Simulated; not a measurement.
# BaFeO3: parallel and opposed starts

Wanted: the moments of BaFeO3 and the energy of each order that was tried.

Main program and level: unnamed code; PBEsol with U = 4.5 eV on Fe d; plane-wave spin-polarised DFT, collinear, default PAW files, self-consistent single point.

## 1. The starting structure

The structure is cubic, space group Pm-3m (No. 221). The conventional cell has a = 3.952 Å, b = 3.952 Å, c = 3.952 Å, α = 90.00°, β = 90.00°, γ = 90.00°. Nearest to Ba lie 12 O at 2.79 Å. Nearest to Fe lie 6 O at 1.98 Å. O has 2 Fe at 1.98 Å and 4 Ba at 2.79 Å nearest. Farther neighbours and most contacts between anions are not listed.

As a file:

```cif
data_structure
_symmetry_space_group_name_H-M 'Pm-3m'
_symmetry_Int_Tables_number 221
_cell_length_a 3.9516
_cell_length_b 3.9516
_cell_length_c 3.9516
_cell_angle_alpha 90.000
_cell_angle_beta 90.000
_cell_angle_gamma 90.000
_cell_volume 61.70
loop_
_atom_site_label
_atom_site_type_symbol
_atom_site_symmetry_multiplicity
_atom_site_Wyckoff_symbol
_atom_site_fract_x
_atom_site_fract_y
_atom_site_fract_z
_atom_site_occupancy
Ba1 Ba 1 a 0.00000 0.00000 0.00000 1
Fe1 Fe 1 b 0.50000 0.50000 0.50000 1
O1 O 3 c 0.00000 0.50000 0.50000 1
```

## 2. Run 1 (ferro +)

A self-consistent run from these starting moments shows which magnetic state they lead to.

All moments start parallel, the simplest order.

input.yaml

```yaml
crystal:
  lattice:
    - [3.9515666733, 0.0, 0.0]
    - [0.0, 3.9515666733, 0.0]
    - [0.0, 0.0, 3.9515666733]
  atoms:
    - { symbol: Ba, position: [0.0, 0.0, 0.0] }
    - { symbol: Fe, position: [0.5, 0.5, 0.5], spin: 4.0 }
    - { symbol: O, position: [0.0, 0.5, 0.5] }
    - { symbol: O, position: [0.5, 0.0, 0.5] }
    - { symbol: O, position: [0.5, 0.5, 0.0] }
magnetization:
  spin_polarized: true
kpoints:
  mp_grid: { grid: [8, 8, 8] }
hamiltonian:
  xc: pbesol
  hubbard: { sites: [{ species: Fe, l: d, u_eff: 4.5 }] }
scf:
  occupations: { method: fermi_dirac, width: 0.1 }
checkpoint:
  write: ground.run
  compress: false
  write_wavefunctions: false
  write_every: 100000
```

Launch:

```
> dft run input.yaml --threads 4 --pin off --max-ram 15360MiB --backend cpu --events-out ev --progress --plain --runs-dir out
```

Numbers of over 12 decimals in the logs are rounded to 6 here.

Output:

```text
Ba: projections on atomic orbitals take those of the free atom [Kr 4d10] 5s2 5p6 6s2, of charge +0.00 (hamiltonian.pseudopotentials.projection_atoms); the dataset's partial waves leave at most 9.7e-6 of an orbital's norm unspanned inside its sphere
Fe: projections on atomic orbitals take those of the free atom [Ne] 3s2 3p6 3d6 4s2, of charge +0.00 (hamiltonian.pseudopotentials.projection_atoms); the dataset's partial waves leave at most 1.1e-6 of an orbital's norm unspanned inside its sphere
O: projections on atomic orbitals take those of the free atom [He] 2s2 2p4, of charge +0.00 (hamiltonian.pseudopotentials.projection_atoms); the dataset's partial waves leave at most 1.9e-8 of an orbital's norm unspanned inside its sphere
Engine: dft, aarch64-unknown-linux-gnu
Pseudopotentials: kind: paw
Pseudopotential: Ba, paw, valence charge 10, recommended cutoff 420 eV (normal), Ba.paw
Pseudopotential: Fe, paw, valence charge 16, recommended cutoff 420 eV (normal), Fe.paw
Pseudopotential: O, paw, valence charge 6, recommended cutoff 420 eV (normal), O.paw
Functional definition: PBEsol
  exchange = pbesol_x
  correlation = pbesol_c
Crystal: 5 atoms, lattice volume = 61.703 Å³
Basis set: ecut = 420 eV, 1213 PW (Γ)
Bands: 29, of which v1, the nominal top of the filled ones, is band 22 counted from 1 (21 counted from 0)
Symmetry: 48 space group operations
Space group: Pm-3m (ITA 221), of the structure as read, at distance tolerance 4.0e-5 Å
Magnetic group: BNS 221.92 (UNI 1594), of the structure as read, at distance tolerance 4.0e-5 Å
k-points: 35 of 512
Non-local potential: Ba, projectors of the file, l = 0: 3, l = 1: 2, l = 2: 2, l = 3: 2
Non-local potential: Fe, projectors of the file, l = 0: 3, l = 1: 2, l = 2: 3, l = 3: 1
Non-local potential: O, projectors of the file, l = 0: 2, l = 1: 2, l = 2: 1
PAW form: soft (Blöchl's): semilocal exchange-correlation on the pseudo side does not see the compensation charge
PAW frozen core: Ba, regenerated for the run's functional, and the local potential with it (the file was generated under x = pbe(κ = 0.804, μ = 0.219515), c = pbe(β = 0.066725))
PAW frozen core: Fe, regenerated for the run's functional, and the local potential with it (the file was generated under x = pbe(κ = 0.804, μ = 0.219515), c = pbe(β = 0.066725))
PAW frozen core: O, regenerated for the run's functional, and the local potential with it (the file was generated under x = pbe(κ = 0.804, μ = 0.219515), c = pbe(β = 0.066725))
PAW one-centre angular grid: Ba, 194 points (default); XC on 64 Gauss nodes
PAW one-centre angular grid: Fe, 590 points (default); XC on 64 Gauss nodes
PAW one-centre angular grid: O, 110 points (default); XC on 64 Gauss nodes
Initial density: superposition of atomic densities (chi_scale 0.1, normalization cell, long waves kept (reshape's long-wave potential 0.00 eV rms))
Starting moments: Σ|m| = 4 μB on 1 of 5 sites
Initial wavefunctions: pseudopotential atomic-orbital guess
Functional: x = pbesol(κ = 0.804, μ = 0.123457), c = pbesol(β = 0.046)
SCF iter   1: F=—  HF=-11994.290984 eV  |F-HF|=—  |Δ(HF+E_count)|=         —  Δρ=4.33e-2 (↑4.02e-2 ↓4.33e-2)  dr2=3.67e0  dr2_m=2.36e-1  M=4.006 μB ∫|m|=4.301 μB  β_m=1.00  ethr=3.10e-3  ⟨swp⟩=10.2  Hψ=11080  notcnv=0
preconditioner: auto → Kerker (q_TF=auto, 2.579 Å⁻¹)  [metal: Δε(μ)=0.113 eV  Ē_g=12.989 eV  σ=0.100 eV  W_gap=0.27  n_scr=18 (ndim 8)  ℏωp=28.4 eV  f_vac=0.000  D(μ)=0.76/eV (n_scr^D=0)]
spin=Collinear: Kerker preconditioning applied to the charge; magnetization (m = ρ↑ − ρ↓) channel mixes plain (no charge-response kernel on spin).
SCF iter   2: F=—  HF=-11993.995346 eV  |F-HF|=—  |Δ(HF+E_count)|=   2.96e-1  Δρ=2.49e-2 (↑2.34e-2 ↓2.49e-2)  dr2=2.17e0  dr2_m=6.19e-3  M=4.005 μB ∫|m|=4.377 μB  β_m=1.00  ethr=3.10e-3  ⟨swp⟩=3.2  Hψ=3805  notcnv=0  defer=38
SCF iter   3: F=—  HF=-11993.711160 eV  |F-HF|=—  |Δ(HF+E_count)|=   2.84e-1  Δρ=1.09e-2 (↑1.09e-2 ↓9.71e-3)  dr2=5.06e-1  dr2_m=2.19e-3  M=4.027 μB ∫|m|=4.351 μB  β_m=0.30  ethr=3.10e-3  ⟨swp⟩=4.5  Hψ=3936  notcnv=0  defer=38
SCF iter   4: F=—  HF=-11993.634793 eV  |F-HF|=—  |Δ(HF+E_count)|=   7.64e-2  Δρ=8.64e-3 (↑8.64e-3 ↓6.74e-3)  dr2=1.81e-1  dr2_m=3.18e-3  M=4.045 μB ∫|m|=4.337 μB  β_m=0.30  ethr=1.15e-3  ⟨swp⟩=3.7  Hψ=3683  notcnv=0  defer=32
SCF iter   5: F=—  HF=-11993.595823 eV  |F-HF|=—  |Δ(HF+E_count)|=   3.90e-2  Δρ=6.99e-3 (↑4.80e-3 ↓6.99e-3)  dr2=2.34e-2  dr2_m=1.11e-2  M=4.074 μB ∫|m|=4.315 μB  β_m=0.30  ethr=4.12e-4  ⟨swp⟩=3.6  Hψ=4331  notcnv=0  defer=32
SCF iter   6: F=—  HF=-11993.623258 eV  |F-HF|=—  |Δ(HF+E_count)|=   2.74e-2  Δρ=5.65e-3 (↑2.98e-3 ↓5.65e-3)  dr2=1.38e-2  dr2_m=7.99e-3  M=4.079 μB ∫|m|=4.309 μB  β_m=0.30  ethr=5.31e-5  ⟨swp⟩=1.9  Hψ=2831  notcnv=0  defer=32
SCF iter   7: F=—  HF=-11993.631356 eV  |F-HF|=—  |Δ(HF+E_count)|=   8.10e-3  Δρ=3.19e-3 (↑3.19e-3 ↓2.20e-3)  dr2=7.66e-4  dr2_m=3.62e-3  M=4.075 μB ∫|m|=4.310 μB  β_m=0.30  ethr=3.13e-5  ⟨swp⟩=2.2  Hψ=3023  notcnv=0  defer=32
SCF iter   8: F=—  HF=-11993.637844 eV  |F-HF|=—  |Δ(HF+E_count)|=   6.49e-3  Δρ=2.36e-3 (↑2.36e-3 ↓2.09e-3)  dr2=2.44e-4  dr2_m=2.61e-3  M=4.080 μB ∫|m|=4.307 μB  β_m=0.30  ethr=1.74e-6  ⟨swp⟩=2.2  Hψ=3486  notcnv=0  defer=32
SCF iter   9: F=—  HF=-11993.641816 eV  |F-HF|=—  |Δ(HF+E_count)|=   3.97e-3  Δρ=1.88e-3 (↑1.88e-3 ↓1.25e-3)  dr2=4.02e-4  dr2_m=1.35e-3  M=4.082 μB ∫|m|=4.307 μB  β_m=0.30  ethr=5.55e-7  ⟨swp⟩=2.4  Hψ=3824  notcnv=0  defer=32
Mixer restart at iter 9: flushing history
spin-set hold released at iteration 9 (site moments contracting): the magnetisation degrees of freedom join the quasi-Newton model from the next iteration; the mixer history was flushed
SCF iter  10: F=—  HF=-11993.643227 eV  |F-HF|=—  |Δ(HF+E_count)|=   1.41e-3  Δρ=1.39e-3 (↑1.38e-3 ↓1.39e-3)  dr2=1.88e-5  dr2_m=1.08e-3  M=4.086 μB ∫|m|=4.305 μB  β_m=0.65  ethr=5.55e-7  ⟨swp⟩=1.9  Hψ=2747  notcnv=0  defer=32
SCF iter  11: F=—  HF=-11993.645190 eV  |F-HF|=—  |Δ(HF+E_count)|=   1.96e-3  Δρ=1.13e-3 (↑1.13e-3 ↓5.44e-4)  dr2=1.25e-3  dr2_m=6.92e-5  M=4.092 μB ∫|m|=4.304 μB  β_m=0.56  ethr=4.28e-8  ⟨swp⟩=2.9  Hψ=4716  notcnv=0  defer=32
SCF iter  12: F=—  HF=-11993.645061 eV  |F-HF|=—  |Δ(HF+E_count)|=   1.28e-4  Δρ=5.96e-4 (↑2.29e-4 ↓5.96e-4)  dr2=1.79e-4  dr2_m=7.73e-5  M=4.098 μB ∫|m|=4.302 μB  β_m=0.78  ethr=4.28e-8  ⟨swp⟩=3.1  Hψ=4114  notcnv=0  defer=32
SCF iter  13: F=—  HF=-11993.645080 eV  |F-HF|=—  |Δ(HF+E_count)|=   1.93e-5  Δρ=1.17e-4 (↑4.32e-5 ↓1.17e-4)  dr2=6.16e-6  dr2_m=2.74e-6  M=4.099 μB ∫|m|=4.302 μB  β_m=0.75  ethr=4.28e-8  ⟨swp⟩=2.0  Hψ=3579  notcnv=0  defer=32
SCF iter  14: F=—  HF=-11993.645081 eV  |F-HF|=—  |Δ(HF+E_count)|=   2.36e-7  Δρ=2.32e-5 (↑1.94e-5 ↓2.32e-5)  dr2=8.32e-7  dr2_m=4.29e-8  M=4.099 μB ∫|m|=4.302 μB  β_m=0.83  ethr=1.40e-8  ⟨swp⟩=2.2  Hψ=3330  notcnv=0  defer=32
SCF iter  15: F=—  HF=-11993.645081 eV  |F-HF|=—  |Δ(HF+E_count)|=   4.97e-9  Δρ=1.76e-5 (↑1.03e-5 ↓1.76e-5)  dr2=3.60e-7  dr2_m=1.20e-8  M=4.099 μB ∫|m|=4.302 μB  β_m=0.91  ethr=1.89e-9  ⟨swp⟩=1.9  Hψ=2413  notcnv=0  defer=32
SCF iter  16: F=-11993.645081 eV  HF=-11993.645081 eV  |F-HF|=3.73e-8  |Δ(HF+E_count)|=   5.55e-8  Δρ=4.27e-6 (↑3.14e-6 ↓4.27e-6)  dr2=4.35e-8  dr2_m=1.30e-9  M=4.099 μB ∫|m|=4.302 μB  ethr=2.27e-10  ⟨swp⟩=2.6  Hψ=6211  notcnv=0
SCF 1 converged in 16 iterations: F = -11993.645081 eV  dr2 = 4.35e-8
  greatest PAW one-centre occupation: 1.001 electrons in one spin orbital (limit 2), on the Fe atom at site 1 (counted from 0), in its partial waves of l = 1
SCF converged after 16 iterations
Magnetization: 4.0995 μB (24.0497 up, 19.9503 down)
Absolute magnetization: 4.3161 μB (∫|ρ↑−ρ↓|, with the PAW one-centre terms)
Spin contamination: 0.2393 ħ² per cell (⟨S²⟩ above its minimum at these occupations)
Per-site moments (μB) at R_I (Å): [(0.00923858, 1.152599), (3.548300, 0.815011), (0.057854, 0.815011), (0.057854, 0.815011), (0.057854, 0.815011)]
Free energy (F): -11993.645081 eV
Harris-Foulkes:  -11993.645081 eV  (|F-HF|=3.73e-8)
Internal energy: -11993.598348 eV  (E = F + TS)
E sigma→0 (E₀):  -11993.621714 eV
Entropy (-TS):   -0.046733 eV (-9.347 meV/atom)
Fermi energy:    10.591513 eV
--- Per-component energies (eV) ---
  E_band       = -317.888485
  E_kinetic    = 1030.352057
  E_local      = -4121.108341  (includes V_loc(G=0)·N_el)
  E_nonlocal   = 424.545995
  E_hartree    = 1678.337387
  E_xc         = -501.967075
  E_vxc        = -566.771750  (∫ρ·V_xc dr)
  E_hubbard    = 2.265499  (on-site DFT+U / exact-exchange correction)
  E_vhub       = -8.675752  (the Hubbard potential's part of the band-sum identity)
  E_paw        = -6928.181336  (= ΣΔE_a)
  E_vpaw       = -432.900812  (= ΣTr[D̂ρ^β])
  E_aug_tail   = 0.007933  (compensation charges beyond the density's cutoff)
  E_ewald      = -3578.286965
  E_core_change = 0.436499  (= ΣΔE_core)
  E_smearing   = -0.046733  (= −TS)
  E_closure    = 0.000000  (closes the sum)
  Σ components = -11993.645081   (vs F -11993.645081, Δ=0.00e0)
Occupation matrices written to <dir>
```

Run time: 5 s. Hardware: 4 threads of Arm Neoverse V1, shared host; peak memory 0.45 GiB.

Reading the cycles: dr2 is the Hartree energy of the density residual (eV), the measure of convergence; HF is the Harris–Foulkes estimate of the energy, which meets the free energy F at convergence.

Site moment by atom:

```
atom  site moment (μB)
 Ba1              0.01
 Fe2              3.55
  O3              0.06
  O4              0.06
  O5              0.06
```

The run ends ferromagnetic, with moments up to 3.55 μB.

## 3. Run 2 (antiferro q=(1/2,1/2,1/2) +−)

Wavevectors q are in fractions of the reciprocal vectors of the first cell as typed.

Opposed moments come next; the k mesh has the same density, so that energies compare.

To compare like with like, the orbital state of the lowest run so far is carried over.

This order needs a doubled cell of 10 atoms.

input.yaml

```yaml
crystal:
  lattice:
    - [7.9031333466, 0.0, 0.0]
    - [3.9515666733, 3.9515666733, 0.0]
    - [3.9515666733, 0.0, 3.9515666733]
  atoms:
    - { symbol: Ba, position: [0.0, 0.0, 0.0] }
    - { symbol: Ba, position: [0.5, 0.0, 0.0] }
    - { symbol: Fe, position: [0.75, 0.5, 0.5], spin: 4.0 }
    - { symbol: Fe, position: [0.25, 0.5, 0.5], spin: -4.0 }
    - { symbol: O, position: [0.5, 0.5, 0.5] }
    - { symbol: O, position: [0.0, 0.5, 0.5] }
    - { symbol: O, position: [0.0, 0.0, 0.5] }
    - { symbol: O, position: [0.5, 0.0, 0.5] }
    - { symbol: O, position: [0.0, 0.5, 0.0] }
    - { symbol: O, position: [0.5, 0.5, 0.0] }
magnetization:
  spin_polarized: true
kpoints:
  mp_grid: { grid: [4, 8, 8] }
hamiltonian:
  xc: pbesol
  hubbard:
    occupation_matrices:
      a1_more:
        matrix:
          - [0.9044, 0.0, 0.0, 0.0, 0.0]
          - [0.0, 0.9975, 0.0, 0.0, 0.0]
          - [0.0, 0.0, 0.9975, 0.0, 0.0]
          - [0.0, 0.0, 0.0, 0.9044, 0.0]
          - [0.0, 0.0, 0.0, 0.0, 0.9975]
      a1_less:
        matrix:
          - [0.2774, 0.0, 0.0, 0.0, 0.0]
          - [0.0, 0.1712, 0.0, 0.0, 0.0]
          - [0.0, 0.0, 0.1712, 0.0, 0.0]
          - [0.0, 0.0, 0.0, 0.2774, 0.0]
          - [0.0, 0.0, 0.0, 0.0, 0.1712]
    sites:
      - { site: 2, l: d, u_eff: 4.5, starting_ns: [{ spin: up, occupation_matrix: a1_more }, { spin: down, occupation_matrix: a1_less }] }
      - { site: 3, l: d, u_eff: 4.5, starting_ns: [{ spin: up, occupation_matrix: a1_less }, { spin: down, occupation_matrix: a1_more }] }
scf:
  occupations: { method: fermi_dirac, width: 0.1 }
  lower_state_search: "off"
checkpoint:
  write: ground.run
  compress: false
  write_wavefunctions: false
  write_every: 100000
```

Output:

```text
[...]
Crystal: 10 atoms, lattice volume = 123.406 Å³
Basis set: ecut = 420 eV, 2421 PW (Γ)
Bands: 58, of which v1, the nominal top of the filled ones, is band 44 counted from 1 (43 counted from 0)
Symmetry: 48 space group operations
[...]
k-points: 19 of 256
[...]
Starting moments: Σ|m| = 8 μB on 2 of 10 sites
Starting magnetic order: antiferromagnet; a translation exchanges its spin sublattices: spin-degenerate at every k-point
[...]
SCF iter   1: F=—  HF=-23988.157472 eV  |F-HF|=—  |Δ(HF+E_count)|=         —  Δρ=3.99e-2 (↑3.99e-2 ↓3.99e-2)  dr2=7.09e0  dr2_m=2.34e-1  M=0.000 μB ∫|m|=7.685 μB  β_m=1.00  ethr=3.10e-3  ⟨swp⟩=7.3  Hψ=4728  notcnv=0  defer=43
[...]
SCF iter  17: F=-23986.859142 eV  HF=-23986.859142 eV  |F-HF|=1.60e-8  |Δ(HF+E_count)|=   2.25e-8  Δρ=3.24e-6 (↑3.24e-6 ↓3.24e-6)  dr2=2.20e-8  dr2_m=8.05e-9  M=0.000 μB ∫|m|=7.902 μB  ethr=1.14e-10  ⟨swp⟩=2.0  Hψ=2890  notcnv=0
SCF 1 converged in 17 iterations: F = -23986.859142 eV  dr2 = 2.20e-8
[...]
SCF converged after 17 iterations
Magnetization: 0.0000 μB (44.0000 up, 44.0000 down)
Absolute magnetization: 7.9056 μB (∫|ρ↑−ρ↓|, with the PAW one-centre terms)
[...]
Per-site moments (μB) at R_I (Å): [(-4.832819139102388e-16, 1.152599), (4.812486516287258e-16, 1.152599), (3.535486, 0.815011), (-3.535486, 0.815011), (-9.636086228661374e-17, 0.815011), (1.5780880467942565e-16, 0.815011), (4.186504629324529e-19, 0.815011), (-1.3442149655225758e-17, 0.815011), (2.878693014654806e-17, 0.815011), (-3.4801756180483134e-17, 0.815011)]
Free energy (F): -23986.859142 eV
[...]
Internal energy: -23986.674463 eV  (E = F + TS)
E sigma→0 (E₀):  -23986.766803 eV
Entropy (-TS):   -0.184679 eV (-18.468 meV/atom)
Fermi energy:    10.400341 eV
[...]
--- Specified on-site occupations, and those of the state reported ---
  electrons in the specified blocks: 11.7394 specified, 11.8124 found
  site 2 (l=d) ↓: largest change of an orbital's occupation 0.0559; electrons 1.0684 specified, 1.0800 found; spectral distance 0.0980
  site 3 (l=d) ↑: largest change of an orbital's occupation 0.0559; electrons 1.0684 specified, 1.0800 found; spectral distance 0.0980
[...]
Occupation matrices written to <dir>
```

Wall time 4.8 s (4 threads); peak memory 0.69 GiB; 18 s of CPU time.

Site moment by atom:

```
atom  site moment (μB)
 Ba1              0.00
 Ba2              0.00
 Fe3              3.54
 Fe4             -3.54
  O5              0.00
  O6              0.00
  O7              0.00
  O8              0.00
  O9              0.00
 O10              0.00
```

The run ends antiferromagnetic, with moments up to 3.54 μB, 43.1 meV an atom above the first run in free energy.

## 4. Run 3 (antiferro q=(0,0,1/2) +−)

The density is converged from the given moments; the state reached depends on that start.

The shells start from the occupation matrices of the lowest run so far, in the hope that the orders share one orbital state.

The cell is doubled to 10 atoms to hold this order.

This run holds the same structure in another cell (a 7.903 → 3.952 Å, b 5.588 → 3.952 Å, c 5.588 → 7.903 Å, α 60.0 → 90.0°, β 45.0 → 90.0°, γ 45.0 → 90.0°).

input.yaml, the sections that differ from step 3:

```yaml
crystal:
  lattice:
    - [3.9515666733, 0.0, 0.0]
    - [0.0, 3.9515666733, 0.0]
    - [0.0, 0.0, 7.9031333466]
  atoms:
    - { symbol: Ba, position: [0.0, 0.0, 0.0] }
    - { symbol: Ba, position: [0.0, 0.0, 0.5] }
    - { symbol: Fe, position: [0.5, 0.5, 0.25], spin: 4.0 }
    - { symbol: Fe, position: [0.5, 0.5, 0.75], spin: -4.0 }
    - { symbol: O, position: [0.0, 0.5, 0.25] }
    - { symbol: O, position: [0.0, 0.5, 0.75] }
    - { symbol: O, position: [0.5, 0.0, 0.25] }
    - { symbol: O, position: [0.5, 0.0, 0.75] }
    - { symbol: O, position: [0.5, 0.5, 0.0] }
    - { symbol: O, position: [0.5, 0.5, 0.5] }
kpoints:
  mp_grid: { grid: [8, 8, 4] }
# magnetization, hamiltonian, scf, checkpoint: as in step 3
```

Output:

```text
[...]
Crystal: 10 atoms, lattice volume = 123.406 Å³
Basis set: ecut = 420 eV, 2435 PW (Γ)
Bands: 58, of which v1, the nominal top of the filled ones, is band 44 counted from 1 (43 counted from 0)
Symmetry: 16 space group operations
[...]
k-points: 45 of 256
[...]
Starting moments: Σ|m| = 8 μB on 2 of 10 sites
[...]
Free energy (F): -23987.159692 eV
[...]
Internal energy: -23987.041648 eV  (E = F + TS)
E sigma→0 (E₀):  -23987.100670 eV
Entropy (-TS):   -0.118044 eV (-11.804 meV/atom)
Fermi energy:    10.535039 eV
[...]
--- Specified on-site occupations, and those of the state reported ---
  electrons in the specified blocks: 11.7394 specified, 11.7754 found
[...]
Occupation matrices written to <dir>
[key lines of the parts left out:]
SCF converged after 15 iterations
Magnetization: 0.0000 μB (44.0000 up, 44.0000 down)
```

Elapsed: 11 s, on 4 threads; peak memory 0.85 GiB.

[end of part 1 of 2]

[Logs and program files are shortened in this print: banners, set-up blocks, solver, clock and traceback lines can be left out without a mark of their own.]

[Logs are printed without paths, hosts, clocks, repeated set-up lines and the standing remarks that a program may print on its own settings, such as how far it seeks lower states.]

[Hosts, paths, dates, database ids (printed as entryN), source tags and the programs' standing remarks are cut or masked in the printed files.]

[Where a cell is said to come from a database of computed structures, the database is the Materials Project.]
